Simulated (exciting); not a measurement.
# Electron–core-hole interaction in the Hf L₃ spectrum of HfS2

How far do the exchange and direct terms reshape the Hf L₃ edge of HfS2?

Calculated with exciting sodium; X-ray absorption, core-level Bethe-Salpeter equation, exchange and statically screened direct term, Tamm-Dancoff, all-electron LAPW+lo LDA.

**1. The structure**

It takes space group P-3m1 (No. 164, trigonal). The conventional cell has a = 3.640 Å, b = 3.640 Å, c = 6.056 Å, α = 90.00°, β = 90.00°, γ = 120.00°. Nearest to Hf lie 6 S at 2.54 Å. Nearest to S lie 3 Hf at 2.54 Å. Farther neighbours and most contacts between anions are not listed.

Structure file:

```xyz
3
Lattice="3.6397 0.0000 0.0000 -1.8198 3.1520 0.0000 0.0000 0.0000 6.0556" Properties=species:S:1:pos:R:3 pbc="T T T"
Hf    0.0000    0.0000    0.0000
S     0.0000    2.1014    1.4294
S     1.8198    1.0507    4.6262
```

Differences between curves are given as r.m.s. difference over r.m.s. height.

**2. Ground state**

The species files are the program's own, with muffin-tin radii set in the input.

File input.xml:

```
<input>
  <title>HfS2</title>
  <structure speciespath="." autormt="false" epslat="1.0e-5">
    <crystal>
      <basevect>6.8779684845 0.0000000000 0.0000000000</basevect>
      <basevect>-3.4389842423 5.9564954340 0.0000000000</basevect>
      <basevect>0.0000000000 0.0000000000 11.4433545968</basevect>
    </crystal>
    <species speciesfile="Hf.xml" rmt="2.300">
      <atom coord="0.0000000000 0.0000000000 0.0000000000"/>
    </species>
    <species speciesfile="S.xml" rmt="2.300">
      <atom coord="0.3333333333 0.6666666667 0.2360479500"/>
      <atom coord="0.6666666667 0.3333333333 0.7639520500"/>
    </species>
  </structure>
  <groundstate do="fromscratch" xctype="LDA_PW" ngridk="5 5 2" rgkmax="7" gmaxvr="14" nempty="8" swidth="0.001" maxscl="100" epsengy="1e-5"/>
</input>
```

The run is started by

```
$ OMP_NUM_THREADS=1 mpirun -n 2 exciting
```

What it wrote:

```text
EXCITING SODIUM started
********************************************************************************
* Ground-state run starting from atomic densities                              *
********************************************************************************
+ Starting initialization                                                      +
 Lattice vectors (cartesian) :
      6.8779684845      0.0000000000      0.0000000000
     -3.4389842423      5.9564954340      0.0000000000
      0.0000000000      0.0000000000     11.4433545968
 Reciprocal lattice vectors (cartesian) :
      0.9135234221      0.5274229937     -0.0000000000
      0.0000000000      1.0548459873      0.0000000000
      0.0000000000     -0.0000000000      0.5490684794
 Unit cell volume                           :     468.8180783623
 Brillouin zone volume                      :       0.5290969459
 Species :    1 (Hf)
     parameters loaded from                 :    Hf.xml
     name                                   :    hafnium
     nuclear charge                         :     -72.00000000
     electronic charge                      :      72.00000000
     atomic mass                            :  325367.36570000
     muffin-tin radius                      :       2.30000000
     # of radial points in muffin-tin       :     600
     atomic positions (lattice) :
       1 :   0.00000000  0.00000000  0.00000000
 Species :    2 (S)
     parameters loaded from                 :    S.xml
     name                                   :    sulphur
     nuclear charge                         :     -16.00000000
     electronic charge                      :      16.00000000
     atomic mass                            :   58452.74216000
     muffin-tin radius                      :       2.30000000
     # of radial points in muffin-tin       :     300
     atomic positions (lattice) :
       1 :   0.33333333  0.66666667  0.23604795
       2 :   0.66666667  0.33333333  0.76395205
 Total number of atoms per unit cell        :       3
 Spin treatment                             :    spin-unpolarised
 Number of Bravais lattice symmetries       :      24
 Number of crystal symmetries               :      12
 k-point grid                               :       5    5    2
 Total number of k-points                   :      10
 k-point set is reduced with crystal symmetries
 R^MT_min * |G+k|_max (rgkmax)              :       7.00000000
 Species with R^MT_min                      :       1 (Hf)
 Maximum |G+k| for APW functions            :       3.04347826
 Maximum |G| for potential and density      :      14.00000000
 G-vector grid sizes                        :      32    32    54
 Total number of G-vectors                  :   21747
 Maximum angular momentum used for
     APW functions                          :       8
     computing H and O matrix elements      :       8
     potential and density                  :       8
     inner part of muffin-tin               :       2
 Total nuclear charge                       :    -104.00000000
 Total electronic charge                    :     104.00000000
 Total core charge                          :      66.00000000
 Total valence charge                       :      38.00000000
 Number of empty states                     :       8
 Total number of valence states             :      28
 Maximum Hamiltonian size                   :     269
 Maximum number of plane-waves              :     234
 Total number of local-orbitals             :      35
 Exchange-correlation type                  :       3
     Perdew-Wang, Phys. Rev. B 45, 13244 (1992)
 Smearing scheme                            :    Gaussian
 Smearing width                             :       0.00100000
 Using multisecant Broyden potential mixing
+ Ending initialization                                                        +
********************************************************************************
* Groundstate module started                                                   *
********************************************************************************
 Output level for this task is set to normal
+ Self-consistent loop started                                                 +
 Density and potential initialised from atomic data
+ SCF iteration number :    1                                                  +
 Total energy                               :    -15869.96212439
 _______________________________________________________________
 Fermi energy                               :         0.15952685
 Kinetic energy                             :     17685.32158217
 Coulomb energy                             :    -33205.66982769
 Exchange energy                            :      -339.70010112
 Correlation energy                         :        -9.91377775
 DOS at Fermi energy (states/Ha/cell)       :         0.00000000
 Electron charges :
     core                                   :        66.00000000
     core leakage                           :         0.00008976
     valence                                :        38.00000000
     interstitial                           :         4.93947626
     charge in muffin-tin spheres :
                  atom     1    Hf          :        68.75196841
                  atom     2     S          :        15.15427766
                  atom     3     S          :        15.15427766
     total charge in muffin-tins            :        99.06052374
     total charge                           :       104.00000000
 Estimated fundamental gap                  :         0.08114143
        valence-band maximum at    1      0.0000  0.0000  0.0000
     conduction-band minimum at    8      0.4000  0.0000  0.5000
[... further iterations ...]
| Convergence targets achieved. Performing final SCF iteration                 +
 Total energy                               :    -15884.97574785
 _______________________________________________________________
 Fermi energy                               :         0.16152903
 Kinetic energy                             :     17673.03315039
 Coulomb energy                             :    -33208.34302104
 Exchange energy                            :      -339.75373330
 Correlation energy                         :        -9.91214389
 DOS at Fermi energy (states/Ha/cell)       :         0.00000000
 Electron charges :
     core                                   :        66.00000000
     core leakage                           :         0.00009044
     valence                                :        38.00000000
     interstitial                           :         5.17251499
     charge in muffin-tin spheres :
                  atom     1    Hf          :        69.06673397
                  atom     2     S          :        14.88037552
                  atom     3     S          :        14.88037552
     total charge in muffin-tins            :        98.82748501
     total charge                           :       104.00000000
 Estimated fundamental gap                  :         0.04115648
        valence-band maximum at    1      0.0000  0.0000  0.0000
     conduction-band minimum at    8      0.4000  0.0000  0.5000
+ Self-consistent loop stopped                                                 +
 STATE.OUT is written
********************************************************************************
* Groundstate module stopped                                                   *
********************************************************************************
 Total time spent (seconds)                 :        36.30
- CAUTION! Warnings have been written in file WARNING.OUT !                    -
| EXCITING SODIUM stopped                                                      =
```

Elapsed: 38 s, on 2 MPI ranks of Intel Xeon Platinum 8488C (Sapphire Rapids), shared host.

The warnings file holds hints only, no warning.

The mesh shows a gap of 1.12 eV. Core levels (Dirac, from the valence top):

```
atom  level  energy (eV)
  Hf  3s1/2      -2531.5
  Hf  3p1/2      -2310.7
  Hf  3p3/2      -2055.6
  Hf  3d3/2      -1680.8
  Hf  3d5/2      -1625.1
  Hf  4s1/2       -505.2
  Hf  4p1/2       -414.8
  Hf  4p3/2       -356.2
  Hf  4d3/2       -207.4
  Hf  4d5/2       -196.7
```

**3. A richer basis for the empty states**

Each species file gets more local orbitals, built from u and its energy derivative at 0.15 Ha and u at 0.9 Ha.

input.xml is that of step 2.

File SPECIES.xml, added lines:

```
<lo l="L">  <!-- L = 0, 1, 2, and 3 from Cs on -->
  <wf matchingOrder="0" trialEnergy="0.1500" searchE="false"/>
  <wf matchingOrder="1" trialEnergy="0.1500" searchE="false"/>
  <wf matchingOrder="0" trialEnergy="0.9000" searchE="false"/>
</lo>
```

The run is started by

```
$ OMP_NUM_THREADS=1 mpirun -n 2 exciting
```

What it wrote:

```text
EXCITING SODIUM started
********************************************************************************
* Ground-state run starting from atomic densities                              *
********************************************************************************
+ Starting initialization                                                      +
[... lattice and species ...]
 Spin treatment                             :    spin-unpolarised
 Number of Bravais lattice symmetries       :      24
[...]
+ Self-consistent loop stopped                                                 +
 STATE.OUT is written
********************************************************************************
* Groundstate module stopped                                                   *
********************************************************************************
 Total time spent (seconds)                 :        25.81
- CAUTION! Warnings have been written in file WARNING.OUT !                    -
| EXCITING SODIUM stopped                                                      =
[key lines of the parts left out:]
Total energy                               :    -15884.97730686
Fermi energy                               :         0.16188456
```

Wall time 27 s (2 MPI ranks).

Against the first ground state the total energy moves by -14 meV an atom and the gap by 0.00 eV.

[end of part 1 of 3]

[Banner, clock and machine lines of the logs are left out without a mark of their own.]

[Logs are printed without paths, hosts, clocks, repeated set-up lines and the standing remarks that a program may print on its own settings, such as how far it seeks lower states.]

[Hosts, paths, dates, database ids (printed as entryN), source tags and the programs' standing remarks are cut or masked in the printed files.]
